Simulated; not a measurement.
# MgF2: valence-band photoemission, part 3 of 3

Wanted: projected DOS of MgF2, weighted into photoemission and X-ray emission spectra, at several levels of theory.

DFT, PBE, plane-wave PAW, default files, scalar-relativistic (the session's first sound run).

So far. Step 4 (With LDA): At this level the gap is 6.79 eV on the path. Step 5 (Other settings: accuracy = "medium"): The gap on the k-mesh moves by 0.00 eV at most against the base run, and the converged energy is the same to the last digits.

**6. Other settings**

This step: DFT, PBE, plane-wave PAW, default files, scalar-relativistic; changed: scf.occupations.method = "tetrahedron", accuracy = "medium", hamiltonian.pseudopotentials = {"kind": "nc"}.

Some settings are changed to see whether the read-outs move.

File input.yaml:

```yaml
crystal:
  lattice:
    - [4.625, 0.0, 0.0]
    - [0.0, 4.625, 0.0]
    - [0.0, 0.0, 3.052]
  atoms:
    - { symbol: Mg, position: [0.5, 0.5, 0.5] }
    - { symbol: Mg, position: [0.0, 0.0, 0.0] }
    - { symbol: F, position: [0.803, 0.197, 0.5] }
    - { symbol: F, position: [0.697, 0.697, 0.0] }
    - { symbol: F, position: [0.197, 0.803, 0.5] }
    - { symbol: F, position: [0.303, 0.303, 0.0] }
kpoints:
  mp_grid: { grid: [6, 6, 8] }
scf:
  occupations: { method: tetrahedron }
  n_extra_bands: 16
hamiltonian:
  xc: pbe
  pseudopotentials: { kind: nc }
output:
  forces: true
  stress: true
  dos:
    projected: true
    de: 0.05
    e_range: [-30, 12]
    nscf_kmesh: { grid: [10, 10, 14] }
accuracy: medium
```

Launch:

```sh
$ dft run input.yaml --threads 2 --pin off --max-ram 4096MiB --backend cpu --events-out ev --progress --plain --runs-dir out
```

Numbers of over 12 decimals in the logs are rounded to 6 here.

Log:

```text
Warning: output.forces, output.stress, relax.cell or npt_langevin: where a Kohn–Sham band that disperses or a degenerate level is filled in part under the method tetrahedron, the forces or the stress that this run publishes need not agree with its energy (scf.occupations.method in the input reference, under Limitations); prefer a smearing scheme for the forces or the stress
[...]
Crystal: 6 atoms, lattice volume = 65.284 Å³
Basis set: ecut = 1320 eV, 7155 PW (Γ), exchange–correlation on 120×120×80 points (8 copies of the dense FFT grid, shifted against one another)
Bands: 40, of which v1, the nominal top of the filled ones, is band 24 counted from 1 (23 counted from 0)
Symmetry: 16 space group operations
[...]
k-points: 50 of 288
[...]
SCF iter   1: F=—  HF=-5980.533400 eV  |F-HF|=—  |Δ(HF+E_count)|=         —  Δρ=1.38e-1  dr2=6.78e0  ethr=3.10e-3  ⟨swp⟩=8.1  Hψ=11298  notcnv=0  defer=176
[...]
SCF iter   8: F=-5976.879435 eV  HF=-5976.879435 eV  |F-HF|=1.08e-9  |Δ(HF+E_count)|=   2.13e-7  Δρ=6.07e-6  dr2=9.03e-9  ethr=2.08e-10  ⟨swp⟩=11.4  Hψ=11727  notcnv=0
SCF 1 converged in 8 iterations: F = -5976.879435 eV  dr2 = 9.03e-9
[...]
SCF converged after 8 iterations
Stability not checked: this state was not tested for a lower state beside it, because cold or Methfessel-Paxton smearing, or corrected tetrahedra, fill the levels in a way that the test cannot read (fill_not_monotonic; see scf.lower_state_search)
Free energy (F): -5976.879435 eV
[...]
Internal energy: -5976.879435 eV  (E = F + TS)
E sigma→0 (E₀):  -5976.879435 eV
Fermi energy:    2.397654 eV
[...]
--- Forces (eV/Å), atoms counted from 1 ---
  atom   1  Mg     0.00000000     0.00000000     0.00000000
  atom   2  Mg     0.00000000    -0.00000000     0.00000000
  atom   3  F     -0.01947464     0.01947464     0.00000000
  atom   4  F      0.01947464     0.01947464     0.00000000
  atom   5  F      0.01947464    -0.01947464     0.00000000
  atom   6  F     -0.01947464    -0.01947464     0.00000000
  max |Σ_I F_I| component: 1.04e-17 eV/Å
--- Stress (GPa, compression-positive) ---
        4.575135       0.000000       0.000000
        0.000000       4.575135       0.000000
        0.000000       0.000000       4.945914
  P = ⅓ Tr σ = 4.6987 GPa (46.987 kbar)
--- Band table (eV; the first three rows and the last of 50) ---
  k-point 0: bands = [... 20 lower, 1.6695, 2.0765, 2.0765, 2.3977, 9.5056, 14.6606, 14.6606, 16.1517, ... 12 higher]
  k-point 1: bands = [... 20 lower, 1.3782, 2.0248, 2.0248, 2.3222, 9.9710, 15.0122, 15.0122, 16.3530, ... 12 higher]
  k-point 2: bands = [... 20 lower, 0.7927, 1.8780, 1.8780, 2.0951, 11.1416, 15.8951, 15.8951, 16.4521, ... 12 higher]
  k-point 49: bands = [... 20 lower, 1.7909, 1.7909, 1.9179, 1.9179, 15.7204, 15.7204, 15.7320, 15.7320, ... 12 higher]
```

It took 19 s on 2 threads of AMD EPYC 9R45, shared host; peak memory 1.3 GiB; 37 s of CPU time.

Numbers from this step:

```
free energy                                    : -5976.8794 eV
Fermi energy                                   : 2.398 eV
pressure                                       : 4.699 GPa
gap on the k-mesh                              : 7.108 eV
share of occupied states in no projected shell : 0.0065 of the occupied states in the window
```

The two runs compared:

```csv
quantity,this run,base run,difference
gap on the k-mesh (eV),7.1079,7.1344,-0.0265
```

The gap on the k-mesh moves by 0.03 eV at most against the base run, so this change doesn't matter for them.

**7. Summary of results**

| Property | Result |
| --- | --- |
| least gap on the mesh and the path | 7.13 eV |
| strongest listed peak within 13 eV of the zero, at 1486.7 eV | 1.3 eV binding, mostly F 2p |
| strongest listed peak within 13 eV of the zero, at 21.2 eV | 1.3 eV binding, mostly F 2p |
| PBE (5.8 s on 2 threads) | gap 7.13 eV, highest Al Kα peak within 13 eV at 1.3 eV (F 2p) |
| r²SCAN (9.9 s on 2 threads) | gap 8.05 eV, highest Al Kα peak within 13 eV at 1.3 eV (F 2p) |
| LDA (5.5 s on 2 threads) | gap 6.79 eV, highest Al Kα peak within 13 eV at 1.3 eV (F 2p) |
| other settings (3.8 s on 2 threads) | gap 7.13 eV, highest Al Kα peak within 13 eV at 1.3 eV (F 2p) |
| other settings #2 (19 s on 2 threads) | gap 7.11 eV, highest Al Kα peak within 13 eV at 1.3 eV (F 2p) |

What this shows: MgF2 is an insulator or semiconductor at the base level (gap 7.13 eV), and its valence spectrum changes with photon energy as the shells' cross sections do. At 21.2 eV the valence spectrum has its highest listed peaks within 10.8 eV at 0.7 eV (F 2p) and 1.3 eV (F 2p). At 1486.7 eV the valence spectrum has its highest listed peaks within 13 eV at 0.7 eV (F 2p) and 1.3 eV (F 2p), and the deeper F 2s line at 20.0 eV is higher still. The shell named is the one with most of the intensity, cross sections included, not always the one with most states there. In the main run, from 1486.7 eV towards hard X-rays the F 2s share grows by 11 points, as its cross section falls more slowly with photon energy than those of the shells it gains on. With r²SCAN, the gap on the path moves from 7.13 to 8.05 eV. With LDA, the gap on the path moves from 7.13 to 6.79 eV. At 21.2 eV the area is led by F 2p (100 %), at 9251.7 eV by F 2s (97 %), a shell that the model's window at 21.2 eV leaves out. Kohn–Sham levels aren't quasiparticle energies, so peak positions are approximate. Each run has its own recipe for the spectra (widths, photon energies, in some runs the light), so peak heights and places can differ between runs for that reason too. Semilocal Kohn–Sham gaps are too small as a rule.

[Logs are printed without paths, hosts, clocks, repeated set-up lines and the standing remarks that a program may print on its own settings, such as how far it seeks lower states.]

[Hosts, paths, dates, database ids (printed as entryN), source tags and the programs' standing remarks are cut or masked in the printed files.]

[Maps of the electrostatic potential energy from the program leave out the sawtooth potential of an applied field or a dipole correction, so their vacuum need not be flat; work functions include it.]

[Peak lists hold at most the 14 tallest peaks of each spectrum; further lines can be left out.]
